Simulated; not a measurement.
## Band gap of WS2 (layers cut from the bulk crystal) from density functionals to GW

Wanted: a ladder of band gaps for WS2 (layers cut from the bulk crystal), cheapest first.

Method: density functionals, hybrids and G0W0, plane waves, PAW.

Most raw output is cut from this account.

### Step 1. Starting point

The cell holds 6 atoms: 4 S and 2 W. Its edges and angles: a = 3.157 Å, b = 3.157 Å, c = 41.700 Å, α = 90.0°, β = 90.0°, γ = 120.0°. It derives from WS2. Regions: layer 1, 3 atoms (2 S and 1 W); layer 2, 3 atoms (2 S and 1 W). Vacuum lies along c.

The structure was relaxed with PBE-D3(BJ). The runs that relaxed it are not among those shown. Spin-orbit coupling is left out unless a step names it. The Coulomb interaction is cut off across the vacuum.

### Step 2. PBE on the 9×9×1 mesh

The cheap functional maps the bands first; the places of the edges decide which points the dearer methods must see.

This step: DFT, PBE, plane waves, PAW; PAW set soft_1.

input.yaml reads:

```yaml
crystal:
  lattice:
    - [3.1571023011, 0.0, 0.0]
    - [-1.5785511505, 2.7341307951, 0.0]
    - [0.0, 0.0, 41.7]
  atoms:
    - { symbol: S, position: [0.6666666667, 0.3333333333, 0.3892577191] }
    - { symbol: W, position: [0.3333333333, 0.6666666667, 0.4270625379] }
    - { symbol: S, position: [0.6666666667, 0.3333333333, 0.4648236041] }
    - { symbol: S, position: [0.3333333333, 0.6666666667, 0.5351763959] }
    - { symbol: W, position: [0.6666666667, 0.3333333333, 0.5729374621] }
    - { symbol: S, position: [0.3333333333, 0.6666666667, 0.6107422809] }
  periodic: [true, true, false]
kpoints:
  mp_grid: { grid: [9, 9, 1] }
  band_path:
    path:
      - [0, 0, 0]
      - [0.5, 0, 0]
      - [0.3333333333333, 0.3333333333333, 0]
      - [0, 0, 0]
    npoints: 10
hamiltonian:
  xc: pbe
  pseudopotentials: { kind: paw, paw: { folder: soft_1 } }
scf:
  occupations: { method: fermi_dirac, width: 0.02 }
  n_extra_bands: 6
output:
  eigenvalues: true
  write_density: true
  write_potential: true
  elf: true
  volumetric_format: npy
```

The run is started by

```sh
dft run input.yaml --threads 2 --pin off --max-ram 73728MiB --backend cuda --events-out ev --progress --plain --runs-dir out --devices 1 --max-vram 13GiB
```

The job ended after 6.2 s (1 × NVIDIA H100 80GB HBM3 (shared by 6 runs) with 2 threads of AMD EPYC 7R13 (Zen 3), shared host; peak memory 1 GiB).

This step gave:

```
filled bands                    : 26
gap                             : 1.354 eV
valence top at                  : Γ
conduction bottom at            : k = (0.167, 0.167, 0.000)
least direct gap                : 1.879 eV
cell height                     : 41.70 Å
thickness between outer atoms   : 9.236 Å
ionisation potential (top face) : 5.266 eV
electron affinity (top face)    : 3.912 eV
```

The gap is indirect, with the least direct gap 0.52 eV higher.

### Step 3. PBE+SOC on the 9×9×1 mesh

Spin-orbit coupling can split or shift the edges; a non-collinear run measures by how much.

This step: DFT, PBE with spin-orbit coupling, plane waves, PAW; PAW set soft_1.

Changes to input.yaml since step 2:

```diff
@@ -17,18 +17,17 @@
     path:
-      - [0, 0, 0]
-      - [0.5, 0, 0]
-      - [0.3333333333333, 0.3333333333333, 0]
-      - [0, 0, 0]
-    npoints: 10
+      - [0.0, 0.0, 0.0]
+      - [0.5, 0.0, 0.0]
+      - [0.3333333333, 0.3333333333, 0.0]
+      - [0.1666666667, 0.1666666667, 0.0]
+    npoints: 1
 hamiltonian:
   xc: pbe
-  pseudopotentials: { kind: paw, paw: { folder: soft_1 } }
+  pseudopotentials: { kind: paw_fr, paw: { folder: soft_1 } }
 scf:
-  occupations: { method: fermi_dirac, width: 0.02 }
-  n_extra_bands: 6
+  occupations: { method: fixed }
+  n_extra_bands: 12
+magnetization:
+  noncollinear: true
+  spin_orbit: true
 output:
   eigenvalues: true
-  write_density: true
-  write_potential: true
-  elf: true
-  volumetric_format: npy
```

The job ended after 4.5 s (1 × NVIDIA H100 80GB HBM3 (shared by 6 runs) with 2 threads; peak memory 1 GiB).

Numbers from this step:

```
gap                             : 1.291 eV
valence top at                  : Γ
conduction bottom at            : k = (0.167, 0.167, 0.000)
least direct gap                : 1.669 eV
cell height                     : 41.70 Å
thickness between outer atoms   : 9.236 Å
ionisation potential (top face) : 5.245 eV
electron affinity (top face)    : 3.955 eV
```

The gap stands −0.06 eV against PBE.

### Step 4. HSE06 on the 9×9×1 mesh

HSE06 mixes in a quarter of exact exchange at short range. Exchange couples all pairs of k points, which makes a full band path dear, so levels are read on the mesh and at chosen points.

This step: DFT, HSE06, plane waves, PAW; PAW set soft_1.

Changes to input.yaml since step 3:

```diff
@@ -23,10 +23,7 @@
 hamiltonian:
-  xc: pbe
-  pseudopotentials: { kind: paw_fr, paw: { folder: soft_1 } }
+  xc: hse06
+  pseudopotentials: { kind: paw, paw: { folder: soft_1 } }
 scf:
   occupations: { method: fixed }
-  n_extra_bands: 12
-magnetization:
-  noncollinear: true
-  spin_orbit: true
+  n_extra_bands: 6
 output:
```

The job ended after 35 s (1 × NVIDIA H100 80GB HBM3 (shared by 6 runs) with 2 threads; peak memory 1.9 GiB).

Numbers from this step:

```yaml
gap: 1.922 eV
valence_top_at: Γ
conduction_bottom_at: k = (0.167, 0.167, 0.000)
least_direct_gap: 2.369 eV
ionisation_potential_top_face: 5.668 eV
electron_affinity_top_face: 3.746 eV
```

The gap stands +0.57 eV against PBE.

### Step 5. G0W0@PBE, 9×9×1 mesh, 478 empty bands, screening to 70 eV, PAW set soft_1 files

Now the one-shot GW correction: screening in the RPA, then the self-energy of the levels asked for. This step takes PAW set soft_1 files.

This step: G0W0 on PBE, plane waves, PAW; PAW set soft_1.

Changes to input.yaml since step 4:

```diff
@@ -15,11 +15,4 @@
   mp_grid: { grid: [9, 9, 1] }
-  band_path:
-    path:
-      - [0.0, 0.0, 0.0]
-      - [0.5, 0.0, 0.0]
-      - [0.3333333333, 0.3333333333, 0.0]
-      - [0.1666666667, 0.1666666667, 0.0]
-    npoints: 1
 hamiltonian:
-  xc: hse06
+  xc: pbe
   pseudopotentials: { kind: paw, paw: { folder: soft_1 } }
@@ -27,4 +20,8 @@
   occupations: { method: fixed }
-  n_extra_bands: 6
-output:
-  eigenvalues: true
+  convergence: { dr2_threshold: 1.0e-10 }
+gw:
+  n_empty_bands: 478
+  ecut_chi: 70.0
+  qp_bands: [v2, c2]
+  qp_kpoints: band_edges
+  screening: { model: contour_deformation }
```

Wall time 58 s (1 × NVIDIA H100 80GB HBM3 (shared by 6 runs) with 2 threads); peak memory 2.4 GiB; 92 s of CPU time.

Numbers from this step:

* bands summed: 504
* plane waves in the screening matrix: 477
* G0W0 gap on the mesh: 2.042 eV
* k of the valence top: 0, 0, 0
* k of the conduction bottom: 0.1111, 0.2222, 0
* starting gap on the mesh: 1.451 eV
* least direct G0W0 gap on the computed points: 2.544 eV

The gap on the mesh goes from 1.45 eV to 2.04 eV, a correction of +0.59 eV. Between the two edge states, bare exchange in place of the xc potential would open the gap by 4.88 eV, and correlation takes back 4.29 eV. The start differs from the 1.35 eV found before because this mesh misses an edge.

### Step 6. The ladder

Times are wall times on 1 × NVIDIA H100 80GB HBM3 (shared by 6 runs) with 2 threads of AMD EPYC 7R13 (Zen 3), shared host, good to a factor of about two. G0W0 rows are gaps on the mesh, lowered by the amount that the mesh misses the start's edges, a rough step that assumes the same correction there, and left as they are where G0W0 moved an edge. Each GW time includes its own self-consistent start, and the row with a band path holds that path's cost.

| level | mesh | empty bands, cutoff | gap (eV) | least direct gap (eV) | time |
| --- | --- | --- | --- | --- | --- |
| PBE | 9×9×1 | - | 1.35 | 1.88 | 6.2 s |
| PBE+SOC | 9×9×1 | - | 1.29 | 1.67 | 4.5 s |
| HSE06 | 9×9×1 | - | 1.92 | 2.37 | 35 s |
| G0W0@PBE | 9×9×1 | 478, 70 eV | 1.94 | - | 58 s |

### Step 7. Results

| Item | Value |
| --- | --- |
| PBE | 1.35 eV |
| PBE+SOC | 1.29 eV |
| HSE06 | 1.92 eV |
| G0W0@PBE | 1.94 eV (504 bands) |
| how G0W0 is read | gap on the mesh, lowered by the amount that the mesh misses the start's edges, a rough step that assumes the same correction there |
| known limits | not at the basis limit; coarse mesh for a sheet; no spin-orbit coupling |

**Reading.** The lowest rung within 0.25 eV of G0W0@PBE is HSE06 (1.92 eV). Of the functionals, HSE06 lies nearest G0W0@PBE (−0.02 eV). Spin-orbit coupling changes the PBE gap by −0.06 eV; only rows marked SOC hold it. Bands and cutoff are finite, so the gap is not at the basis limit. The miss can reach some tenths of an eV and take either sign; the mesh is an error of its own. The mesh in the plane is coarse for a sheet; gap and any exciton binding can still move on denser ones.

[Paths, hosts, dates, memory and timing lines, banners, echoed tables and standing remarks are left out of the program output.]

[Logs are printed without paths, hosts, clocks, repeated set-up lines and the standing remarks that a program may print on its own settings, such as how far it seeks lower states.]

[Runs of the session that timed out or met a known fault of the program may be left out.]

[Cells called generated may have been cut or substituted from an entry of the Crystallography Open Database or the Materials Project.]

[Hosts, paths, dates, database ids (printed as entryN), source tags and the programs' standing remarks are cut or masked in the printed files.]
